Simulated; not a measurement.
# Starting-point dependence of the GW gap of BiTeI (P3m1), part 2 of 2

Aim: G0W0 for BiTeI (P3m1) on several starting functionals, at one mesh, band count and screening cutoff.

G0W0 on several functionals, plane waves, PAW. Known limits of the many-body steps: not at the basis limit; no spin-orbit coupling; coarse k mesh.

So far. Step 2 (G0W0 on LDA): The gap on the mesh goes from 1.11 eV to 1.57 eV, a correction of +0.46 eV. Between the two edge states, bare exchange in place of the xc potential would open the gap by 3.93 eV, and correlation takes back 3.47 eV.

In doubt: masses and optical values from hybrid runs of this build are listed as unsure (steps 3, 4), which bears on the screening that GW takes from such a start.

## 3. G0W0 on HSE06

The same correction from a different start measures what one shot leaves open.

This step: G0W0 on HSE06, plane waves, PAW; PAW set soft_1.

input.yaml reads:

```yaml
crystal:
  lattice:
    - [4.3391, 0.0, 0.0]
    - [-2.16955, 3.757771, 0.0]
    - [0.0, 0.0, 6.854]
  atoms:
    - { symbol: Bi, position: [0.0, 0.0, 0.921036962] }
    - { symbol: Te, position: [0.6666666667, 0.3333333333, 0.6749445751] }
    - { symbol: I, position: [0.3333333333, 0.6666666667, 0.2233184529] }
kpoints:
  mp_grid: { grid: [6, 6, 2] }
hamiltonian:
  xc: hse06
  pseudopotentials: { kind: paw, paw: { folder: soft_1 } }
scf:
  occupations: { method: fixed }
gw:
  n_empty_bands: 333
  ecut_chi: 120
  qp_bands: [v2, c2]
  qp_kpoints: band_edges
  screening: { model: contour_deformation }
```

Command:

```console
$ dft run input.yaml --threads 3 --pin off --max-ram 92160MiB --backend cuda --events-out ev --progress --plain --runs-dir out --devices 1 --max-vram 13GiB
```

Numbers of over 12 decimals in the logs are rounded to 6 here.

The program printed:

```text
GPUs: using 1 of 1 available (devices: 1).
[...]
davidson cushion auto → on  (no smearing: the cushion is to keep the highest requested band from converging to the state above it; pin scf.eigensolver.cushion to override)
[...]
GPU FFT provider: cuFFT
GPU libraries: cuBLAS 13.8.2, cuFFT 12.4.0, cuSOLVER 12.3.4
Crystal: 3 atoms, lattice volume = 111.757 Å³
Basis set: ecut = 420 eV, 2213 PW (Γ)
Bands: 29, of which v1, the nominal top of the filled ones, is band 24 counted from 1 (23 counted from 0)
Symmetry: 6 space group operations
[...]
k-points: 14 of 72 (time reversal used)
[...]
GPU buffer pool allocated for 43200 grid points (all kernels)
[...]
SCF iter   1: F=—  HF=-26895.223053 eV  |F-HF|=—  |Δ(HF+E_count)|=         —  Δρ=4.47e-2  dr2=1.11e1  ethr=1.00e-1  ⟨swp⟩=7.6  Hψ=1211  notcnv=0
[...]
SCF iter   9: F=-26893.359841 eV  HF=-26893.359923 eV  |F-HF|=8.14e-5  |Δ(HF+E_count)|=   9.71e-5  Δρ=1.35e-4  dr2=9.49e-5  ethr=1.24e-6  ⟨swp⟩=4.0  Hψ=1032  notcnv=0  defer=1
SCF 1 stopped early in 9 iterations: F = -26893.359841 eV  dr2 = 9.49e-5
[...]
GPU FFT provider: cuFFT
GPU libraries: cuBLAS 13.8.2, cuFFT 12.4.0, cuSOLVER 12.3.4
[...]
GPU buffer pool allocated for 43200 grid points (all kernels)
[...]
Free energy (F): -26906.029754 eV
Frozen-core exchange: fock
[...]
Internal energy: -26906.029754 eV  (E = F + TS)
E sigma→0 (E₀):  -26906.029754 eV
Fermi energy:    7.033236 eV
[...]
--- Band table (eV; the first three rows and the last of 14) ---
  k-point 0: bands = [... 20 lower, 5.3953, 5.9644, 5.9644, 6.1758, 9.1087, 9.6230]
  k-point 1: bands = [... 20 lower, 5.2855, 6.1864, 6.1864, 7.0332, 8.6931, 9.3184]
  k-point 2: bands = [... 20 lower, 4.8198, 6.1065, 6.1176, 6.7128, 9.1953, 9.8781]
  k-point 13: bands = [... 20 lower, 2.8805, 5.7734, 6.0204, 6.4729, 9.5451, 10.1204]
  guard bands above this table: 3 of the run's 29 bands. The solve was not asked for them (output.publish_guard_bands: true or output.eigenvalues: true publishes all)
[...]
0    23      5.9644   -15.8685     1.1977   -14.4704  0.7677     5.7633     5.7639  root
     0    24      6.1758   -15.4552     1.0830   -14.1816  0.7660     5.9846     5.9852  root
     0    25      9.1087    -9.3425    -3.2898   -12.6028  0.7915     9.0792     9.0792  root
     0    26      9.6230    -9.9613    -3.2905   -13.2547  0.7820     9.6260     9.6260  root
     1    23      6.1864   -16.1682     1.1795   -14.7819  0.7706     5.9789     5.9796  root
     1    24      7.0332   -15.4179     0.4627   -14.7534  0.7816     6.8309     6.8314  root
     1    25      8.6931    -9.4757    -3.2028   -12.6455  0.7982     8.6600     8.6600  root
     1    26      9.3184    -9.7271    -3.1438   -12.8733  0.7874     9.3208     9.3208  root
[...]
13    23      6.0204   -16.3711     1.4795   -14.6797  0.7619     5.8077     5.8085  root
    13    24      6.4729   -16.3525     1.0819   -15.0507  0.7728     6.2523     6.2531  root
    13    25      9.5451    -8.6345    -3.3589   -11.9589  0.7893     9.5106     9.5106  root
    13    26     10.1204    -8.8483    -3.5774   -12.3903  0.7845    10.0850    10.0849  root
```

It took 53 s on 1 × NVIDIA H100 80GB HBM3 (shared by 6 runs) with 3 threads of AMD EPYC 7R13 (Zen 3), shared host; peak memory 1.9 GiB; 58 s of CPU time.

Numbers from this step:

```
bands summed                                 : 357
RPA ε∞ on this mesh (eigenvalues)            : 6.920, 9.975, 9.975
plane waves in the screening matrix          : 313
q-points in the mesh                         : 72
G0W0 gap on the mesh                         : 1.829 eV
k of the valence top                         : 0, 0, -0.5
k of the conduction bottom                   : 0, 0, -0.5
starting gap on the mesh                     : 1.660 eV
Z at the valence top                         : 0.7816
Z at the conduction bottom                   : 0.7982
least direct G0W0 gap on the computed points : 1.829 eV
```

Against the run with 6×6×2 mesh, 333 empty bands, screening to 120 eV, PAW set soft_1 files on LDA, the gap moves by +0.26 eV, while the start moved by +0.55 eV.

## 4. G0W0 on PBE0

This step: G0W0 on PBE0, plane waves, PAW; PAW set soft_1.

Changes to input.yaml since step 3:

```diff
@@ -12,3 +12,3 @@
 hamiltonian:
-  xc: hse06
+  xc: pbe0
   pseudopotentials: { kind: paw, paw: { folder: soft_1 } }
```

The program printed:

```text
GPUs: using 1 of 1 available (devices: 1).
[...]
GPU FFT provider: cuFFT
GPU libraries: cuBLAS 13.8.2, cuFFT 12.4.0, cuSOLVER 12.3.4
Crystal: 3 atoms, lattice volume = 111.757 Å³
Basis set: ecut = 420 eV, 2213 PW (Γ)
Bands: 29, of which v1, the nominal top of the filled ones, is band 24 counted from 1 (23 counted from 0)
Symmetry: 6 space group operations
[...]
k-points: 14 of 72 (time reversal used)
[...]
1    25      8.9758    -9.4021    -3.1592   -12.3154  0.8134     8.7304     8.7299  root
     1    26      9.6200    -9.6818    -3.0811   -12.5392  0.8038     9.3967     9.3962  root
[...]
13    23      5.6824   -16.3779     1.3843   -15.0119  0.7807     5.7007     5.7007  root
    13    24      6.1472   -16.3617     1.0026   -15.3715  0.7904     6.1597     6.1597  root
    13    25      9.8640    -8.5966    -3.2799   -11.6071  0.8054     9.5953     9.5946  root
    13    26     10.4534    -8.8141    -3.4876   -12.0278  0.8012    10.1804    10.1796  root
[key lines of the parts left out:]
Free energy (F): -26901.179785 eV
Fermi energy:    6.751191 eV
```

The job ended after 51 s (1 × NVIDIA H100 80GB HBM3 (shared by 6 runs) with 3 threads; peak memory 1.8 GiB).

Numbers from this step:

* bands summed: 357
* RPA ε∞ on this mesh (eigenvalues): 6.083, 8.526, 8.526
* plane waves in the screening matrix: 313
* G0W0 gap on the mesh: 1.970 eV
* k of the valence top: 0, 0, -0.5
* k of the conduction bottom: 0, 0, -0.5
* starting gap on the mesh: 2.225 eV
* least direct G0W0 gap on the computed points: 1.970 eV

Against the run with 6×6×2 mesh, 333 empty bands, screening to 120 eV, PAW set soft_1 files on HSE06, the gap moves by +0.14 eV, while the start moved by +0.56 eV.

## 5. The starts together

All on the 6×6×2 mesh with 333 empty bands and screening to 120 eV. Times are wall times on 1 × NVIDIA H100 80GB HBM3 (shared by 6 runs) with 3 threads of AMD EPYC 7R13 (Zen 3), shared host, good to a factor of about two.

```
start  starting gap (eV)  shift (eV)  G0W0 gap (eV)  RPA ε∞ (harmonic mean)  Z (valence, conduction)  time
  LDA               1.11       +0.46           1.57                   12.09               0.75, 0.77  30 s
HSE06               1.66       +0.17           1.83                    8.70               0.78, 0.80  53 s
 PBE0               2.22       −0.25           1.97                    7.52               0.80, 0.81  51 s
```

The parts of the quasiparticle energy at the two band edges (eV; QP = start + Σx + Σc − Vxc):

```
  run               edge  start      Σx     Σc     Vxc     Z    QP
  LDA        valence top   7.04  -15.12   0.32  -14.65  0.75  6.89
  LDA  conduction bottom   8.15  -10.03  -3.15  -13.49  0.77  8.46
HSE06        valence top   7.03  -15.42   0.46  -14.75  0.78  6.83
HSE06  conduction bottom   8.69   -9.48  -3.20  -12.65  0.80  8.66
 PBE0        valence top   6.75  -15.49   0.43  -15.07  0.80  6.76
 PBE0  conduction bottom   8.98   -9.40  -3.16  -12.32  0.81  8.73
```

For a hybrid start, Vxc holds its share of exact exchange.

## 6. What came out

```yaml
g0w0_lda: 1.57 eV (start 1.11 eV)
g0w0_hse06: 1.83 eV (start 1.66 eV)
g0w0_pbe0: 1.97 eV (start 2.22 eV)
known_limits: not at the basis limit; no spin-orbit coupling; coarse k mesh
```

**Reading.** The starting gaps span 1.11 eV and the G0W0 gaps 0.40 eV. Between LDA and PBE0, 0.40 eV of the 1.11 eV survives, 36 %. PBE0 screens less than LDA (ε∞ 7.52 against 12.09). Of the 0.40 eV by which its G0W0 gap is higher, the correlation part gives −0.12 eV, and exchange with the one-particle terms, which follow the orbitals, +0.52 eV. On PBE0 the correction is negative: that start lies above its own G0W0 value. The smallest correction, +0.17 eV, is on HSE06, the start nearest to reproducing itself. Bands and cutoff are finite, so the gap is not at the basis limit. The miss can reach some tenths of an eV and take either sign; the mesh is an error of its own. The 6×6×2 mesh is coarse for this cell (its supercell is 14 Å along the shortest edge). The RPA ε∞ on it, from the LDA start, is 9.56 and 13.93; such meshes misread the long-range screening, most where the gap is narrow. The program warns that the mesh is coarse for exact exchange, which bears on the hybrid start's gap. Where an edge is built on 6p states of lead, bismuth or thallium, scalar-relativistic gaps usually stand too wide, by a few tenths to over one eV. The many-body steps are scalar-relativistic: spin-orbit coupling is not in them.

[Paths, hosts, dates, memory and timing lines, banners, echoed tables and standing remarks are left out of the program output.]

[Logs are printed without paths, hosts, clocks, repeated set-up lines and the standing remarks that a program may print on its own settings, such as how far it seeks lower states.]

[Runs of the session that timed out or met a known fault of the program may be left out.]

[Cells called generated may have been cut or substituted from an entry of the Crystallography Open Database or the Materials Project.]

[Hosts, paths, dates, database ids (printed as entryN), source tags and the programs' standing remarks are cut or masked in the printed files.]
